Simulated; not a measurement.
# Nb2Sn2O7 (Fd-3m): a sound gap and some common mistakes, part 2 of 2

Aim: a reference run on Nb2Sn2O7 (Fd-3m), then inputs with one mistake each.

DFT, LDA, plane waves, PAW.

So far. Step 2 (The sound run: LDA bands): The gap is indirect, with the least direct gap 0.21 eV higher. The pressure of -12 GPa says that this functional would shrink the cell; it is kept.

## Step 5: Faulty input 3

Input file input.yaml:

```yaml
crystal:
  lattice:
    - [0.0, 10.1672838872, 10.1672838872]
    - [10.1672838872, 0.0, 10.1672838872]
    - [10.1672838872, 10.1672838872, 0.0]
  atoms:
    - { symbol: Nb, position: [0.125, 0.125, 0.125] }
    - { symbol: Nb, position: [0.625, 0.125, 0.125] }
    - { symbol: Nb, position: [0.125, 0.125, 0.625] }
    - { symbol: Nb, position: [0.125, 0.625, 0.125] }
    - { symbol: Sn, position: [0.625, 0.625, 0.125] }
    - { symbol: Sn, position: [0.625, 0.625, 0.625] }
    - { symbol: Sn, position: [0.125, 0.625, 0.625] }
    - { symbol: Sn, position: [0.625, 0.125, 0.625] }
    - { symbol: O, position: [0.061003, 0.438997, 0.061003] }
    - { symbol: O, position: [0.061003, 0.061003, 0.438997] }
    - { symbol: O, position: [0.811003, 0.188997, 0.811003] }
    - { symbol: O, position: [0.061003, 0.438997, 0.438997] }
    - { symbol: O, position: [0.188997, 0.811003, 0.188997] }
    - { symbol: O, position: [0.438997, 0.061003, 0.061003] }
    - { symbol: O, position: [0.188997, 0.188997, 0.811003] }
    - { symbol: O, position: [0.188997, 0.811003, 0.811003] }
    - { symbol: O, position: [0.75, 0.75, 0.75] }
    - { symbol: O, position: [0.811003, 0.188997, 0.188997] }
    - { symbol: O, position: [0.438997, 0.438997, 0.061003] }
    - { symbol: O, position: [0.811003, 0.811003, 0.188997] }
    - { symbol: O, position: [0.5, 0.5, 0.5] }
    - { symbol: O, position: [0.438997, 0.061003, 0.438997] }
kpoints:
  mp_grid: { grid: [2, 2, 2] }
hamiltonian:
  xc: lda
scf:
  occupations: { method: fermi_dirac, width: 0.1 }
  n_extra_bands: 11
  max_iter: 50
output:
  eigenvalues: true
  forces: true
  stress: true
```

The run is started by

```sh
dft run input.yaml --threads 24 --pin off --max-ram 82944MiB --backend cuda --events-out ev --progress --plain --runs-dir out --devices 1 --max-vram 78GiB
```

Numbers of over 12 decimals in the logs are rounded to 6 here.

The program printed:

```text
scf.n_extra_bands = 11 over 96 filled bands (N_el = 192.0): the run solves 107 bands
GPUs: using 1 of 1 available (devices: 1).
Engine: dft, aarch64-unknown-linux-gnu
Pseudopotentials: kind: paw
Pseudopotential: Nb, paw, valence charge 13, recommended cutoff 420 eV (normal), Nb.paw
Pseudopotential: Sn, paw, valence charge 14, recommended cutoff 420 eV (normal), Sn.paw
Pseudopotential: O, paw, valence charge 6, recommended cutoff 420 eV (normal), O.paw
Functional definition: SPW92
  exchange = slater_x
  correlation = pw_c
device memory: the entry about to start is reckoned to put 9.3 GiB on a device that reports 169.3 GiB free (of which the cap on the GPU budget leaves the run 78.0 GiB)
GPU FFT provider: cuFFT
GPU libraries: cuBLAS 13.8.1, cuFFT 12.4.0, cuSOLVER 12.3.2
GPU matrix products: emulated (plane waves: as basis.precision tells), large ones in fixed point in workspaces of 1.00 GiB
Crystal: 22 atoms, lattice volume = 2102.059 Å³
Basis set: ecut = 420 eV, 40857 PW (Γ)
Bands: 107, of which v1, the nominal top of the filled ones, is band 96 counted from 1 (95 counted from 0)
Symmetry: 48 space group operations
Space group: Fd-3m (ITA 227), of the structure as read, at distance tolerance 1.3e-4 Å
k-points: 3 of 8
Non-local potential: Nb, projectors of the file, l = 0: 3, l = 1: 2, l = 2: 2, l = 3: 1
Non-local potential: Sn, projectors of the file, l = 0: 2, l = 1: 2, l = 2: 2, l = 3: 2
Non-local potential: O, projectors of the file, l = 0: 2, l = 1: 2, l = 2: 1
PAW form: soft (Blöchl's): semilocal exchange-correlation on the pseudo side does not see the compensation charge
PAW frozen core: Nb, regenerated for the run's functional, and the local potential with it (the file was generated under x = pbe(κ = 0.804, μ = 0.219515), c = pbe(β = 0.066725))
PAW frozen core: Sn, regenerated for the run's functional, and the local potential with it (the file was generated under x = pbe(κ = 0.804, μ = 0.219515), c = pbe(β = 0.066725))
PAW frozen core: O, regenerated for the run's functional, and the local potential with it (the file was generated under x = pbe(κ = 0.804, μ = 0.219515), c = pbe(β = 0.066725))
PAW one-centre angular grid: Nb, 590 points (default); XC on 64 Gauss nodes
PAW one-centre angular grid: Sn, 590 points (default); XC on 64 Gauss nodes
PAW one-centre angular grid: O, 110 points (default); XC on 64 Gauss nodes
Initial density: superposition of atomic densities (neutral atoms: chi_scale 0, normalization atom), corrected by the library's trained network
Initial wavefunctions: pseudopotential atomic-orbital guess
GPU buffer pool allocated for 1000000 grid points (all kernels)
GPU transforms: local potential and band sums: pruned to the plane-wave sphere, on 100×100×100
Functional: x = slater, c = lda
SCF iter   1: F=—  HF=-48964.257382 eV  |F-HF|=—  |Δ(HF+E_count)|=         —  Δρ=1.21e-1  dr2=1.18e3  ethr=1.77e-3  ⟨swp⟩=5.3  Hψ=1049  notcnv=0
preconditioner: auto → LDOS  [metal: Δε(μ)=0.008 eV  Ē_g=0.726 eV  σ=0.100 eV  W_gap=0.02  n_scr=228 (ndim 8)  ℏωp=7.8 eV  f_vac=0.526  D(μ)=121.32/eV (n_scr^D=1242)  β→1.0]
SCF iter   2: F=—  HF=-51073.605462 eV  |F-HF|=—  |Δ(HF+E_count)|=    2.11e3  Δρ=3.66e-1  dr2=1.25e4  ethr=1.77e-3  ⟨swp⟩=44.7  Hψ=8756  notcnv=2  recentre
SCF iter   3: F=—  HF=-49069.663563 eV  |F-HF|=—  |Δ(HF+E_count)|=    2.00e3  Δρ=1.28e-1  dr2=6.73e2  ethr=1.77e-3  ⟨swp⟩=19.0  Hψ=5588  notcnv=1  defer=3
SCF iter   4: F=—  HF=-49012.757464 eV  |F-HF|=—  |Δ(HF+E_count)|=    5.69e1  Δρ=1.00e-1  dr2=5.08e2  ethr=1.77e-3  ⟨swp⟩=7.0  Hψ=1168  notcnv=0
SCF iter   5: F=—  HF=-49006.655318 eV  |F-HF|=—  |Δ(HF+E_count)|=    6.10e0  Δρ=7.77e-2  dr2=8.20e2  ethr=1.77e-3  ⟨swp⟩=9.0  Hψ=1589  notcnv=0
SCF iter   6: F=—  HF=-48963.503723 eV  |F-HF|=—  |Δ(HF+E_count)|=    4.32e1  Δρ=6.70e-2  dr2=3.48e2  ethr=1.77e-3  ⟨swp⟩=6.3  Hψ=729  notcnv=0
SCF iter   7: F=—  HF=-48943.190872 eV  |F-HF|=—  |Δ(HF+E_count)|=    2.03e1  Δρ=5.01e-2  dr2=1.19e2  ethr=1.77e-3  ⟨swp⟩=35.0  Hψ=4668  notcnv=0
SCF iter   8: F=—  HF=-48983.357999 eV  |F-HF|=—  |Δ(HF+E_count)|=    4.02e1  Δρ=1.35e-1  dr2=1.33e3  ethr=1.77e-3  ⟨swp⟩=20.3  Hψ=5321  notcnv=1  recentre
SCF iter   9: F=—  HF=-48933.408980 eV  |F-HF|=—  |Δ(HF+E_count)|=    4.99e1  Δρ=4.54e-2  dr2=1.15e2  ethr=1.77e-3  ⟨swp⟩=14.0  Hψ=2827  notcnv=0
SCF iter  10: F=—  HF=-48936.506431 eV  |F-HF|=—  |Δ(HF+E_count)|=    3.10e0  Δρ=6.21e-2  dr2=2.06e2  ethr=1.77e-3  ⟨swp⟩=3.7  Hψ=587  notcnv=0
[...]
SCF iter  41: F=—  HF=-48926.504533 eV  |F-HF|=—  |Δ(HF+E_count)|=   8.13e-4  Δρ=1.10e-3  dr2=1.35e-1  ethr=1.82e-5  ⟨swp⟩=1.7  Hψ=384  notcnv=0
SCF iter  42: F=—  HF=-48926.504556 eV  |F-HF|=—  |Δ(HF+E_count)|=   2.28e-5  Δρ=9.99e-4  dr2=1.02e-1  ethr=1.82e-5  ⟨swp⟩=6.7  Hψ=491  notcnv=0
[...]
SCF iter  46: F=—  HF=-48926.505389 eV  |F-HF|=—  |Δ(HF+E_count)|=   3.04e-4  Δρ=1.49e-4  dr2=1.02e-3  ethr=3.82e-6  ⟨swp⟩=6.3  Hψ=444  notcnv=0
SCF iter  47: F=—  HF=-48926.506107 eV  |F-HF|=—  |Δ(HF+E_count)|=   7.18e-4  Δρ=2.63e-4  dr2=7.91e-3  ethr=5.32e-7  ⟨swp⟩=43.7  Hψ=2850  notcnv=3  recentre
SCF iter  48: F=—  HF=-48926.509632 eV  |F-HF|=—  |Δ(HF+E_count)|=   3.52e-3  Δρ=1.32e-3  dr2=3.44e-2  ethr=5.32e-7  ⟨swp⟩=29.3  Hψ=4253  notcnv=0
SCF iter  49: F=—  HF=-48926.509360 eV  |F-HF|=—  |Δ(HF+E_count)|=   2.71e-4  Δρ=1.14e-3  dr2=2.48e-2  ethr=5.32e-7  ⟨swp⟩=5.7  Hψ=1093  notcnv=0
SCF iter  50: F=—  HF=-48926.509094 eV  |F-HF|=—  |Δ(HF+E_count)|=   2.66e-4  Δρ=1.02e-3  dr2=2.22e-2  ethr=5.32e-7  ⟨swp⟩=4.0  Hψ=995  notcnv=0
Error: did not converge after 50 iterations: dr2 = 2.22e-2 (threshold 1.00e-7), under the density mixer `msr1`, which `scf.mixing.algorithm: auto` chose by the deck's other keys (type `scf.mixing.algorithm: msr1` to keep it); the highest band holds charge, and too few bands can keep an SCF from converging: raise `scf.n_extra_bands` (try 118 bands in all); raise `scf.max_iter`, which need not help a stalled SCF, or ad [...]
```

Wall time 3 s (1 × NVIDIA GB200 (shared by 2 runs) with 24 threads of Arm Neoverse V2, shared host); peak memory 1.3 GiB.

Question: What is the fault?

Residual by cycle:

cycle, log10 residual and a bar from the least value:
```
        1        3.1 ##############################
        5        2.9 #############################
       10        2.3 ##########################
       14        2.3 ##########################
       19        1.6 #######################
       23        1.9 ########################
       28        1.8 ########################
       32       -0.5 ############
       37       -1.5 ########
       41       -0.9 ###########
       46       -3.0 
       50       -1.7 #######
```

No converged result was reached; the numbers in the log don't describe the system.

After 50 cycles the residual stands at 0.022, against 19 at cycle 26 and a least value of 0.0010. The cap of 50 cycles in the input ended the loop.

The program's message: “Error: did not converge after 50 iterations: dr2 = 2.22e-2 (threshold 1.00e-7), under the density mixer `msr1`, which `scf.mixing.algorithm: auto` chose by the deck's other keys (type `scf.mixing.algo …”

The fault: lattice typed in bohr. The numbers were read as ångström, so the cell is 1.89 times too long in every direction and the atoms are nearly free.

## Step 6: Faulty input 4

Changes to input.yaml since step 5:

```diff
@@ -2,5 +2,5 @@
   lattice:
-    - [0.0, 10.1672838872, 10.1672838872]
-    - [10.1672838872, 0.0, 10.1672838872]
-    - [10.1672838872, 10.1672838872, 0.0]
+    - [0.0, 5.380295, 5.380295]
+    - [5.380295, 0.0, 5.380295]
+    - [5.380295, 5.380295, 0.0]
   atoms:
@@ -29,3 +29,12 @@
 kpoints:
-  mp_grid: { grid: [2, 2, 2] }
+  mp_grid: { grid: [4, 4, 4] }
+  band_path:
+    path:
+      - [0.0, 0.0, 0.0]
+      - [0.5, 0.0, 0.5]
+      - [0.625, 0.25, 0.625]
+      - [0.375, 0.375, 0.75]
+      - [0.5, 0.5, 0.5]
+      - [0.5, 0.25, 0.75]
+    npoints: 1
 hamiltonian:
@@ -33,5 +42,5 @@
 scf:
-  occupations: { method: fermi_dirac, width: 0.1 }
+  occupations: { method: fermi_dirac, width: 0.02 }
   n_extra_bands: 11
-  max_iter: 50
+  max_iter: 60
 output:
@@ -40 +49,3 @@
   stress: true
+basis:
+  ecutwfc: 80
```

The program printed:

```text
Warning: basis.ecutwfc = 80 eV is below the records' recommended 420 eV, and the density's cutoff is lower with it unless basis.ecutrho_ratio is high enough to keep the records' density cutoff: compare with a run at a higher cutoff
[...]
GPUs: using 1 of 1 available (devices: 1).
[...]
Crystal: 22 atoms, lattice volume = 311.493 Å³
Basis set: ecut = 80 eV, 531 PW (Γ)
Bands: 107, of which v1, the nominal top of the filled ones, is band 96 counted from 1 (95 counted from 0)
Symmetry: 48 space group operations
[...]
k-points: 8 of 64
[...]
SCF iter   1: F=—  HF=-47329.005074 eV  |F-HF|=—  |Δ(HF+E_count)|=         —  Δρ=8.88e-1  dr2=1.84e3  ethr=1.77e-3  ⟨swp⟩=7.1  Hψ=3502  notcnv=0
[...]
SCF iter   6: F=—  HF=-46264.032371 eV  |F-HF|=—  |Δ(HF+E_count)|=   1.92e-1  Δρ=5.10e-2  dr2=1.82e1  ethr=1.77e-3  ⟨swp⟩=4.0  Hψ=1683  notcnv=0  defer=15
[...]
SCF iter  11: F=—  HF=-46260.846433 eV  |F-HF|=—  |Δ(HF+E_count)|=   6.72e-4  Δρ=6.96e-5  dr2=1.38e-5  ethr=1.59e-6  ⟨swp⟩=2.6  Hψ=1167  notcnv=0  defer=14
[...]
SCF iter  13: F=-46260.847078 eV  HF=-46260.847078 eV  |F-HF|=7.82e-8  |Δ(HF+E_count)|=   4.09e-7  Δρ=3.41e-6  dr2=7.49e-8  ethr=5.21e-11  ⟨swp⟩=12.1  Hψ=4910  notcnv=0
SCF 1 converged in 13 iterations: F = -46260.847078 eV  dr2 = 7.49e-8
[...]
SCF converged after 13 iterations
Free energy (F): -46260.847078 eV
[...]
Internal energy: -46260.835074 eV  (E = F + TS)
E sigma→0 (E₀):  -46260.841076 eV
Entropy (-TS):   -0.012004 eV (-0.546 meV/atom)
Fermi energy:    11.187408 eV
[...]
--- Forces (eV/Å), atoms counted from 1 ---
  atom   1  Nb     0.00000000    -0.00000000    -0.00000000
  atom   2  Nb     0.00000000     0.00000000     0.00000000
  atom   3  Nb    -0.00000000    -0.00000000    -0.00000000
  atom   4  Nb     0.00000000    -0.00000000    -0.00000000
  atom   5  Sn     0.00000000    -0.00000000     0.00000000
  atom   6  Sn     0.00000000    -0.00000000    -0.00000000
  atom   7  Sn     0.00000000    -0.00000000     0.00000000
  atom   8  Sn     0.00000000    -0.00000000     0.00000000
[...]
atom  19  O      0.00000000    -0.00000000    -4.10087033
  atom  20  O      0.00000000     0.00000000     4.10087033
  atom  21  O     -0.00000000     0.00000000    -0.00000000
  atom  22  O     -0.00000000    -4.10087033    -0.00000000
  max |Σ_I F_I| component: 2.66e-15 eV/Å
--- Stress (GPa, compression-positive) ---
      -79.817814       0.000000       0.000000
        0.000000     -79.817814       0.000000
        0.000000       0.000000     -79.817814
  P = ⅓ Tr σ = -79.8178 GPa (-798.178 kbar)
--- Band table (eV; the first three rows and the last of 8) ---
[...]
```

Elapsed: 1.4 s, on 1 × NVIDIA GB200 (shared by 2 runs) with 24 threads; peak memory 1 GiB.

It printed:

| Quantity | Value |
| --- | --- |
| Fermi energy | 11.19 eV |
| pressure | -79.82 GPa |
| gap | -0.4185 eV |
| least direct gap | 0 eV |

**Question.** What is wrong here?

The run ended normally, though the input holds a fault or crude settings.

The fault: cutoff far too low. The basis can't hold the pseudo-orbitals, so levels and energy are far off. The gap by band count reads -0.42 eV (the bands overlap) against 0.94 eV.

## Step 7: Summary of results

- sound run: gap 0.94 eV
- a charged cell: converged
- gap read at the zone centre alone: converged, gap 0.45 eV
- lattice typed in bohr: not converged
- cutoff far too low: converged, gap -0.42 eV

In words: 2 of the 4 faulty inputs ran to the end and printed a gap: a normal exit is no proof of a sound input, and warnings, forces and pressure in the log are worth a look.

[Paths, hosts, dates, memory and timing lines, banners, echoed tables and standing remarks are left out of the program output.]

[Logs are printed without paths, hosts, clocks, repeated set-up lines and the standing remarks that a program may print on its own settings, such as how far it seeks lower states.]

[Runs of the session that timed out or met a known fault of the program may be left out.]

[Cells called generated may have been cut or substituted from an entry of the Crystallography Open Database or the Materials Project.]

[Hosts, paths, dates, database ids (printed as entryN), source tags and the programs' standing remarks are cut or masked in the printed files.]
